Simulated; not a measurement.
# The complex Ca_Al-Bi_N in AlN (P6_3mc) at charge −1

Aim: the structure, spin and electronic states of Ca_Al-Bi_N in AlN (P6_3mc) with charge −1. The model is a cell of 72 host atoms with 1 Al and 1 N taken out and 1 Ca and 1 Bi put in.

Main program and level: unnamed code; plane-wave PAW DFT, r2SCAN; relaxation and single points of a defect supercell at fixed charge in a uniform background.

**1. The starting structure**

The cell holds 72 atoms: 35 Al, 35 N, 1 Bi and 1 Ca. Its edges and angles: a = 9.320 Å, b = 9.320 Å, c = 9.956 Å, α = 90.0°, β = 90.0°, γ = 120.0°. It derives from AlN (space group P6_3mc). Nearest the centre at fractional (0.333, 0.500, 0.470): Ca34 at 0.94 Å, Bi11 at 0.94 Å, Al9 at 2.37 Å, N40 at 2.37 Å, Al2 at 2.39 Å, N43 at 2.39 Å, N35 at 2.39 Å, Al10 at 2.39 Å. The cell carries charge −1.

Structure file:

```xyz
72
Lattice="9.3196 0.0000 0.0000 -4.6598 8.0710 0.0000 0.0000 0.0000 9.9565" Properties=species:S:1:pos:R:3 pbc="T T T"
Al    1.5533    0.8968    2.4852
Al    0.0000    1.7936    4.9743
N     1.5533    0.8968    4.3848
N     0.0000    1.7936    1.8957
Al    1.5533    0.8968    7.4634
Al    0.0000    1.7936    9.9525
N     1.5533    0.8968    9.3631
N     0.0000    1.7936    6.8739
Al    0.0000    3.5871    2.4852
Al   -1.5533    4.4839    4.9743
Bi    0.0000    3.5871    4.3848
N    -1.5533    4.4839    1.8957
Al    0.0000    3.5871    7.4634
Al   -1.5533    4.4839    9.9525
N     0.0000    3.5871    9.3631
N    -1.5533    4.4839    6.8739
Al   -1.5533    6.2774    2.4852
Al   -3.1065    7.1742    4.9743
N    -1.5533    6.2774    4.3848
N    -3.1065    7.1742    1.8957
Al   -1.5533    6.2774    7.4634
Al   -3.1065    7.1742    9.9525
N    -1.5533    6.2774    9.3631
N    -3.1065    7.1742    6.8739
Al    4.6598    0.8968    2.4852
Al    3.1065    1.7936    4.9743
N     4.6598    0.8968    4.3848
N     3.1065    1.7936    1.8957
Al    4.6598    0.8968    7.4634
Al    3.1065    1.7936    9.9525
N     4.6598    0.8968    9.3631
N     3.1065    1.7936    6.8739
Al    3.1065    3.5871    2.4852
Ca    1.5533    4.4839    4.9743
N     3.1065    3.5871    4.3848
N     1.5533    4.4839    1.8957
Al    3.1065    3.5871    7.4634
Al    1.5533    4.4839    9.9525
N     3.1065    3.5871    9.3631
N     1.5533    4.4839    6.8739
Al    1.5533    6.2774    2.4852
Al    0.0000    7.1742    4.9743
N     1.5533    6.2774    4.3848
N     0.0000    7.1742    1.8957
Al    1.5533    6.2774    7.4634
Al    0.0000    7.1742    9.9525
N     1.5533    6.2774    9.3631
N     0.0000    7.1742    6.8739
Al    7.7663    0.8968    2.4852
Al    6.2130    1.7936    4.9743
N     7.7663    0.8968    4.3848
N     6.2130    1.7936    1.8957
Al    7.7663    0.8968    7.4634
Al    6.2130    1.7936    9.9525
N     7.7663    0.8968    9.3631
N     6.2130    1.7936    6.8739
Al    6.2130    3.5871    2.4852
Al    4.6598    4.4839    4.9743
N     6.2130    3.5871    4.3848
N     4.6598    4.4839    1.8957
Al    6.2130    3.5871    7.4634
Al    4.6598    4.4839    9.9525
N     6.2130    3.5871    9.3631
N     4.6598    4.4839    6.8739
Al    4.6598    6.2774    2.4852
Al    3.1065    7.1742    4.9743
N     4.6598    6.2774    4.3848
N     3.1065    7.1742    1.8957
Al    4.6598    6.2774    7.4634
Al    3.1065    7.1742    9.9525
N     4.6598    6.2774    9.3631
N     3.1065    7.1742    6.8739
```

Known beforehand: the electronic dielectric constant, (4.49, 4.49, 4.72), and the static one, (8.15, 8.15, 9.65), computed on the host (DFPT, PBEsol, on the r2SCAN cell), and a cell off the functional's own equilibrium shifts the ionic part.

The cell's shortest repeat is 9.3 Å.

**2. Geometry, r2SCAN**

Random displacements of about 0.05 Å break the site symmetry at the start, so that the relaxation can reach a distorted minimum if there is one. Forces are taken at one point at (¼, ¼, ¼). The cell holds 1 electron more than the neutral one, with a uniform background that keeps it neutral on the whole.

File qm1.relax/input.yaml:

```yaml
crystal:
  lattice:
    - [3.10652185, 3.0e-08, 0.0]
    - [-1.55326095, 2.69032682, 0.0]
    - [0.0, 0.0, 4.97823886]
  atoms:
    - { symbol: Al, position: [0.66666667, 0.33333333, 0.49920333] }
    - { symbol: Al, position: [0.33333333, 0.66666667, 0.99920333] }
    - { symbol: "N", position: [0.66666667, 0.33333333, 0.88079667] }
    - { symbol: "N", position: [0.33333333, 0.66666667, 0.38079667] }
  supercell: [3, 3, 2]
  defects:
    - { substitution: { at: 33, symbol: Ca } }
    - { substitution: { at: 10, symbol: Bi } }
total_charge: -1
basis:
  ecutwfc: 500
  xc_grid: 2
hamiltonian:
  xc: r2scan
  pseudopotentials: { kind: paw, paw: { folder: soft_1 } }
kpoints:
  mp_grid: { grid: [1, 1, 1], shift: [0.25, 0.25, 0.25] }
scf:
  occupations: { method: fixed }
  max_iter: 60
output:
  forces: true
  charged_corrections:
    epsilon: [4.49, 4.49, 4.72]
    static_epsilon: [8.15, 8.15, 9.65]
    defect_position: [0.333333, 0.5, 0.47]
relax:
  f_tol: 0.02
  max_steps: 80
  random_displacement: { amplitude: 0.05, seed: 9304 }
checkpoint:
  write: "../qm1.relax.run"
  compress: false
  write_wavefunctions: true
  write_every: 100000
```

On the command line:

```sh
dft run input.yaml --threads 4 --pin off --max-ram 7536MiB --backend cpu --events-out ev --progress --plain --runs-dir out
```

Numbers of over 12 decimals in the logs are rounded to 6 here.

The log of the run:

```text
[... repeated set-up lines and file paths are left out, and long positions are rounded to six places ...]
Engine: dft, aarch64-unknown-linux-gnu
Pseudopotentials: kind: paw
Pseudopotential: Al, paw, valence charge 3, recommended cutoff 500 eV (meta_gga), soft_1/Al.paw
Pseudopotential: N, paw, valence charge 5, recommended cutoff 500 eV (meta_gga), soft_1/N.paw
Pseudopotential: Bi, paw, valence charge 15, recommended cutoff 500 eV (meta_gga), soft_1/Bi.paw
Pseudopotential: Ca, paw, valence charge 10, recommended cutoff 500 eV (meta_gga), soft_1/Ca.paw
Functional definition: r2SCAN
  parameter k0 = 0.174
  parameter k1 = 0.065
  parameter a1 = 4.9479
  exchange = r2scan_x(k0 = k0, k1 = k1, a1 = a1)
  correlation = r2scan_c
Crystal: 72 atoms, lattice volume = 748.907 Å³
Basis set: ecut = 500 eV, 18913 PW (Γ), exchange–correlation on 144×144×150 points (8 copies of the dense FFT grid, shifted against one another)
Bands: 225, of which v1, the nominal top of the filled ones, is band 153 counted from 1 (152 counted from 0)
Symmetry: 1 space group operations
k-points: 1
Non-local potential: Al, projectors of the file, l = 0: 2, l = 1: 2, l = 2: 1
Non-local potential: N, projectors of the file, l = 0: 2, l = 1: 2, l = 2: 1
Non-local potential: Bi, projectors of the file, l = 0: 2, l = 1: 2, l = 2: 2, l = 3: 1
Non-local potential: Ca, projectors of the file, l = 0: 3, l = 1: 2, l = 2: 2
PAW form: soft (Blöchl's): semilocal exchange-correlation on the pseudo side does not see the compensation charge
PAW frozen core: Al, regenerated for the run's functional (the file was generated under x = pbe(κ = 0.804, μ = 0.219515), c = pbe(β = 0.066725))
PAW frozen core: N, regenerated for the run's functional (the file was generated under x = pbe(κ = 0.804, μ = 0.219515), c = pbe(β = 0.066725))
PAW frozen core: Bi, regenerated for the run's functional (the file was generated under x = pbe(κ = 0.804, μ = 0.219515), c = pbe(β = 0.066725))
PAW frozen core: Ca, regenerated for the run's functional (the file was generated under x = pbe(κ = 0.804, μ = 0.219515), c = pbe(β = 0.066725))
PAW one-centre angular grid: Al, 302 points (default); XC on 160 Gauss nodes
PAW one-centre angular grid: N, 302 points (default); XC on 160 Gauss nodes
PAW one-centre angular grid: Bi, 590 points (default); XC on 160 Gauss nodes
PAW one-centre angular grid: Ca, 302 points (default); XC on 160 Gauss nodes
Initial density: superposition of atomic densities (chi_scale 0.1, normalization cell, long waves kept (reshape's long-wave potential 0.62 eV rms))
Initial wavefunctions: pseudopotential atomic-orbital guess
Functional: x = r2scan, c = r2scan; τ floored in thin density (d = 2e-4 eV/Å³)
SCF iter   1: F=—  HF=-46733.418695 eV  |F-HF|=—  |Δ(HF+E_count)|=         —  Δρ=1.29e-1  dr2=2.04e2  dr2_τ=1.89e1  ethr=3.10e-3  ⟨swp⟩=9.0  Hψ=1125  notcnv=0  defer=69
preconditioner: auto → Resta (q_TF=auto, 2.350 Å⁻¹)  ε∞=3.4  [insulator: Δε(μ)=2.479 eV  Ē_g=14.895 eV  n_scr=162 (ndim 8)  ℏωp=23.0 eV  f_vac=0.000  ε∞_Penn≈3.4]
SCF iter   2: F=—  HF=-46684.459278 eV  |F-HF|=—  |Δ(HF+E_count)|=    4.90e1  Δρ=4.73e-2  dr2=1.90e1  dr2_τ=3.22e0  ethr=3.10e-3  ⟨swp⟩=8.0  Hψ=667  notcnv=0  defer=71
SCF iter   3: F=—  HF=-46686.232001 eV  |F-HF|=—  |Δ(HF+E_count)|=    1.77e0  Δρ=2.33e-2  dr2=3.12e0  dr2_τ=1.88e-1  ethr=3.10e-3  ⟨swp⟩=6.0  Hψ=378  notcnv=0  defer=68
SCF iter   4: F=—  HF=-46686.410561 eV  |F-HF|=—  |Δ(HF+E_count)|=   1.79e-1  Δρ=6.35e-3  dr2=2.78e-1  dr2_τ=6.28e-2  ethr=1.02e-3  ⟨swp⟩=2.0  Hψ=352  notcnv=0  defer=70
SCF iter   5: F=—  HF=-46686.375827 eV  |F-HF|=—  |Δ(HF+E_count)|=   3.47e-2  Δρ=1.83e-3  dr2=2.27e-2  dr2_τ=3.99e-3  ethr=9.08e-5  ⟨swp⟩=5.0  Hψ=314  notcnv=0  defer=70
SCF iter   6: F=—  HF=-46686.376601 eV  |F-HF|=—  |Δ(HF+E_count)|=   7.74e-4  Δρ=4.55e-4  dr2=1.27e-3  dr2_τ=1.29e-4  ethr=7.41e-6  ⟨swp⟩=2.0  Hψ=347  notcnv=0  defer=70
SCF iter   7: F=—  HF=-46686.376562 eV  |F-HF|=—  |Δ(HF+E_count)|=   3.89e-5  Δρ=1.30e-4  dr2=1.17e-4  dr2_τ=1.58e-5  ethr=4.16e-7  ⟨swp⟩=2.0  Hψ=313  notcnv=0  defer=70
SCF iter   8: F=—  HF=-46686.376574 eV  |F-HF|=—  |Δ(HF+E_count)|=   1.20e-5  Δρ=4.14e-5  dr2=1.11e-5  dr2_τ=1.81e-6  ethr=3.82e-8  ⟨swp⟩=2.0  Hψ=303  notcnv=0  defer=70
SCF iter   9: F=-46686.376574 eV  HF=-46686.376574 eV  |F-HF|=9.67e-8  |Δ(HF+E_count)|=   5.03e-7  Δρ=9.50e-6  dr2=5.52e-7  dr2_τ=9.74e-8  ethr=3.27e-9  ⟨swp⟩=4.0  Hψ=541  notcnv=0
SCF 1 converged in 9 iterations: F = -46686.376574 eV  dr2 = 5.52e-7
  greatest PAW one-centre occupation: 1.000 electrons in one spin orbital (limit 2), on the Ca atom at site 33 (counted from 0), in its partial waves of l = 1
relax step   1: F+E_penalty+E_count = -46686.37657367 eV  Δ(F+E_penalty+E_count) = +0.000e0 eV  max|allowed force component| = 2.297e1 eV/Å  Δτ_max = 0.0000 Å  (9 SCF iters, dr2 threshold 1.00e-5 eV, accepted)
[... the SCF cycles and remarks between the steps are left out from here to the last step ...]
relax step   2: F+E_penalty+E_count = -46699.51041776 eV  Δ(F+E_penalty+E_count) = -1.313e1 eV  max|allowed force component| = 1.041e1 eV/Å  Δτ_max = 0.1949 Å  (5 SCF iters, dr2 threshold 1.00e-4 eV, accepted)
relax step   3: F+E_penalty+E_count = -46708.60098649 eV  Δ(F+E_penalty+E_count) = -9.091e0 eV  max|allowed force component| = 3.450e0 eV/Å  Δτ_max = 0.1989 Å  (6 SCF iters, dr2 threshold 1.00e-4 eV, accepted)
relax step   4: F+E_penalty+E_count = -46710.82947544 eV  Δ(F+E_penalty+E_count) = -2.228e0 eV  max|allowed force component| = 1.635e0 eV/Å  Δτ_max = 0.1948 Å  (6 SCF iters, dr2 threshold 1.00e-4 eV, accepted)
relax step   5: F+E_penalty+E_count = -46711.61729194 eV  Δ(F+E_penalty+E_count) = -7.878e-1 eV  max|allowed force component| = 6.341e-1 eV/Å  Δτ_max = 0.1970 Å  (6 SCF iters, dr2 threshold 1.00e-4 eV, accepted)
relax step   6: F+E_penalty+E_count = -46712.06411398 eV  Δ(F+E_penalty+E_count) = -4.468e-1 eV  max|allowed force component| = 4.830e-1 eV/Å  Δτ_max = 0.2000 Å  (6 SCF iters, dr2 threshold 6.05e-5 eV, accepted)
relax step   7: F+E_penalty+E_count = -46712.30974493 eV  Δ(F+E_penalty+E_count) = -2.456e-1 eV  max|allowed force component| = 3.270e-1 eV/Å  Δτ_max = 0.1965 Å  (6 SCF iters, dr2 threshold 3.51e-5 eV, accepted)
relax step   8: F+E_penalty+E_count = -46712.31265674 eV  Δ(F+E_penalty+E_count) = -2.912e-3 eV  max|allowed force component| = 3.145e-1 eV/Å  Δτ_max = 0.0342 Å  (4 SCF iters, dr2 threshold 4.90e-5 eV, accepted)
relax step   9: F+E_penalty+E_count = -46712.32627057 eV  Δ(F+E_penalty+E_count) = -1.361e-2 eV  max|allowed force component| = 7.557e-2 eV/Å  Δτ_max = 0.0220 Å  (4 SCF iters, dr2 threshold 4.54e-5 eV, accepted)
relax step  10: F+E_penalty+E_count = -46712.32694144 eV  Δ(F+E_penalty+E_count) = -6.709e-4 eV  max|allowed force component| = 5.472e-2 eV/Å  Δτ_max = 0.0101 Å  (6 SCF iters, accepted)
SCF iter   1: F=—  HF=-46712.327521 eV  |F-HF|=—  |Δ(HF+E_count)|=         —  Δρ=1.32e-4  dr2=2.15e-4  dr2_τ=5.59e-4  ethr=5.90e-7  ⟨swp⟩=5.0  Hψ=439  notcnv=0  defer=70
SCF iter   2: F=—  HF=-46712.327694 eV  |F-HF|=—  |Δ(HF+E_count)|=   1.73e-4  Δρ=6.09e-5  dr2=3.16e-5  dr2_τ=1.37e-6  ethr=7.01e-8  ⟨swp⟩=2.0  Hψ=385  notcnv=0  defer=69
SCF iter   3: F=—  HF=-46712.327145 eV  |F-HF|=—  |Δ(HF+E_count)|=   5.49e-4  Δρ=1.91e-5  dr2=2.18e-6  dr2_τ=3.07e-7  ethr=1.03e-8  ⟨swp⟩=2.0  Hψ=310  notcnv=0  defer=67
SCF iter   4: F=—  HF=-46712.327145 eV  |F-HF|=—  |Δ(HF+E_count)|=   1.53e-7  Δρ=5.49e-6  dr2=1.92e-7  dr2_τ=2.85e-8  ethr=7.14e-10  ⟨swp⟩=2.0  Hψ=271  notcnv=0  defer=67
SCF iter   5: F=-46712.327145 eV  HF=-46712.327145 eV  |F-HF|=1.12e-9  |Δ(HF+E_count)|=   2.86e-8  Δρ=1.73e-6  dr2=1.92e-8  dr2_τ=2.60e-9  ethr=3.27e-11  ⟨swp⟩=4.0  Hψ=644  notcnv=0
SCF 11 converged in 5 iterations: F = -46712.327145 eV  dr2 = 1.92e-8
relax step  11: F+E_penalty+E_count = -46712.32714515 eV  Δ(F+E_penalty+E_count) = -2.037e-4 eV  max|allowed force component| = 6.376e-3 eV/Å  Δτ_max = 0.0041 Å  (5 SCF iters, accepted)
NSCF: frozen V_eff on 1 k-points
the band table was solved once a step of the walk had ended and its energy, with any forces and stress, was formed, with the checks that follow a solve (1213 applications of the Hamiltonian). They found nothing against the state; [...]
iter 1 solved again at ethr=6.29e-12 eV; its pass at ethr=3.10e-3 eV (dr2=1.92e-8 eV) is discarded
SCF iter   1: F=—  HF=-46712.327145 eV  |F-HF|=—  |Δ(HF+E_count)|=         —  Δρ=1.73e-6  dr2=1.92e-8  dr2_τ=2.60e-9  ethr=6.29e-12  ⟨swp⟩=1.0  Hψ=625  notcnv=0
SCF iter   2: F=-46712.327145 eV  HF=-46712.327145 eV  |F-HF|=2.39e-9  |Δ(HF+E_count)|=   1.83e-9  Δρ=8.23e-7  dr2=4.26e-9  dr2_τ=3.79e-10  ethr=6.27e-12  ⟨swp⟩=3.0  Hψ=533  notcnv=0
SCF 12 converged in 2 iterations: F = -46712.327145 eV  dr2 = 4.26e-9
NSCF: frozen V_eff on 1 k-points
the band table was solved once a step of the walk had ended and its energy, with any forces and stress, was formed, with the checks that follow a solve (780 applications of the Hamiltonian). They found nothing against the state; [...]
SCF converged after 2 iterations
Free energy (F): -46712.327145 eV
Harris-Foulkes:  -46712.327145 eV  (|F-HF|=2.39e-9)
Internal energy: -46712.327145 eV  (E = F + TS)
E sigma→0 (E₀):  -46712.327145 eV
Fermi energy:    9.765901 eV
--- Per-component energies (eV) ---
  E_band       = 350.622953
  E_kinetic    = 6109.565911
  E_local      = -9526.725847  (includes V_loc(G=0)·N_el)
  E_nonlocal   = 2036.123279
  E_hartree    = 3613.442879
  E_xc         = -3666.482665
  E_vxc        = -4486.392080  (∫ρ·V_xc dr)
  E_paw        = -32745.469780  (= ΣΔE_a)
  E_vpaw       = -1250.242376  (= ΣTr[D̂ρ^β])
  E_aug_tail   = 0.000376  (compensation charges beyond the density's cutoff)
  E_vtau       = 241.408002  (kinetic-family band-sum trace: ∫τ·v_τ [+ j·A + Jᵃ·Aᵃ] dr)
  E_ewald      = -12530.297443
  E_core_change = -2.483855  (= ΣΔE_core)
  E_smearing   = -0.000000  (= −TS)
  E_closure    = -0.000000  (closes the sum)
  E_deformation_potential = -18.028976  (in the stress; not in F)
  Σ components = -46712.327145   (vs F -46712.327145, Δ=0.00e0)
--- Forces (eV/Å), atoms counted from 1 ---
  atom   1  Al    -0.00023072     0.00034968     0.00071349
  atom   2  Al     0.00033404    -0.00644443    -0.00067883
  [... 6 atoms left out ...]
  atom   9  Al     0.00079319    -0.00243718     0.00042529
  atom  10  Al     0.00197530    -0.00524586    -0.00053834
  atom  11  Bi    -0.00187585    -0.00413545     0.00060967
  [... 1 atom left out ...]
  atom  13  Al     0.00070128    -0.00134259     0.00314443
  [... 20 atoms left out ...]
  atom  34  Ca     0.00528734    -0.00225654     0.00609089
  atom  35  N     -0.00223042    -0.00271557    -0.00180666
  atom  36  N     -0.00068513    -0.00224693     0.00026566
  [... 3 atoms left out ...]
  atom  40  N     -0.00204551    -0.00154746    -0.00301810
  [... 2 atoms left out ...]
  atom  43  N      0.00306865     0.00112361    -0.00088744
  [... 29 atoms left out ...]
  max |Σ_I F_I| component: 1.15e-2 eV/Å
--- Charged-cell corrections in eV (Makov–Payne, q = -1.000 e, ε = [8.150, 8.150, 9.650]) ---
  F (periodic)     = -46712.327145  (uncorrected; the corrections below are reported, never added to it)
  E_corr1          = +0.262777  (monopole, q²α_M/2ε̄L, of the cell on which ε is isotropic)
  F Makov-Payne    = -46712.064368  (F + E_corr1; no measured alignment; for a localised charge, not one spread in a band: unchecked)
  no potential alignment in this run, which stands beside a crystal: run the host's input off dft write-host-input, and read the two finished runs by dft place-levels (neither reads a slab, a wire or a sheet, whose cell leaves a vacuum)
--- Band table (eV) ---
  k-point 0: bands = ["-31.0573", "-12.2308", "-11.9701", "-11.9572", [... 217 left out ...] "18.4275", "18.5585", "18.6196", "18.6973"]
--- Relaxed structure (11 steps of the walk, 11 accepted, 0 SCFs on fresh bases) ---
  F+E_penalty+E_count = -46712.32714515 eV   max|allowed force component| = 6.376e-3 eV/Å
  atoms:
    - { symbol: Al, position: [0.217660, 0.109438, 0.250107] }
    - { symbol: Al, position: [0.101828, 0.197307, 0.514227] }
    [... 6 atoms left out ...]
    - { symbol: Al, position: [0.227274, 0.446363, 0.184974] }
    - { symbol: Al, position: [0.100723, 0.570572, 0.514520] }
    - { symbol: Bi, position: [0.277204, 0.472923, 0.432604] }
    [... 1 atom left out ...]
    - { symbol: Al, position: [0.216496, 0.441128, 0.748863] }
    [... 20 atoms left out ...]
    - { symbol: Ca, position: [0.565855, 0.615652, 0.550970] }
    - { symbol: N, position: [0.579404, 0.427442, 0.425488] }
    - { symbol: N, position: [0.459478, 0.561914, 0.163279] }
    [... 3 atoms left out ...]
    - { symbol: N, position: [0.446212, 0.555579, 0.754357] }
    [... 2 atoms left out ...]
    - { symbol: N, position: [0.580309, 0.818338, 0.425525] }
    [... 29 atoms left out ...]
```

Wall time 2.5 min (4 threads of Arm Neoverse V1, shared host); peak memory 1.7 GiB; 9.5 min of CPU time.

The steps of the relaxation:

| step | energy less that of the first step (eV) | largest force component (eV/Å) |
| --- | --- | --- |
| 1 | 0.0000 | 22.9740 |
| 2 | -13.1338 | 10.4136 |
| 3 | -22.2244 | 3.4501 |
| 4 | -24.4529 | 1.6352 |
| 5 | -25.2407 | 0.6341 |
| 6 | -25.6875 | 0.4830 |
| 7 | -25.9332 | 0.3270 |
| 8 | -25.9361 | 0.3145 |
| 9 | -25.9497 | 0.0756 |
| 10 | -25.9504 | 0.0547 |
| 11 | -25.9506 | 0.0064 |

The atoms that moved most (Å, from the sites as typed, ahead of the random displacement, the mean shift of all atoms taken out):

| atom | dx | dy | dz | length |
| --- | --- | --- | --- | --- |
| Ca34 | 0.849 | 0.491 | 0.513 | 1.107 |
| Al9 | 0.036 | 0.021 | -0.642 | 0.643 |
| N40 | 0.014 | 0.006 | 0.639 | 0.639 |
| Bi11 | 0.377 | 0.235 | -0.076 | 0.451 |
| N43 | 0.039 | 0.333 | -0.146 | 0.366 |
| N35 | 0.299 | -0.132 | -0.147 | 0.358 |
| N36 | 0.108 | 0.057 | -0.268 | 0.295 |
| Al38 | 0.038 | 0.021 | -0.290 | 0.293 |

The largest force component ends at 0.0064 eV/Å, within the tolerance of 0.02 eV/Å. The energy fell by 25.95 eV, counted from the randomly displaced start.

The atoms nearest to the centre after the run:

| atom | distance (Å) |
| --- | --- |
| Bi11 | 0.586 |
| Ca34 | 2.043 |
| Al2 | 2.592 |
| Al10 | 2.599 |
| N35 | 2.732 |
| N43 | 2.733 |
| Al13 | 2.932 |
| Al9 | 2.964 |
| N40 | 2.974 |

(Continued in part 2 of 2.)

[Logs are printed without paths, hosts, clocks, repeated set-up lines and the standing remarks that a program may print on its own settings, such as how far it seeks lower states.]

[Hosts, paths, dates, database ids (printed as entryN), source tags and the programs' standing remarks are cut or masked in the printed files.]

[A defect's name tells the site on which it was built; relaxed atoms can leave that site.]

[For some hosts the program warned that the k-mesh of the response run may be too coarse for force constants and the static dielectric constant; such warnings are not shown here.]
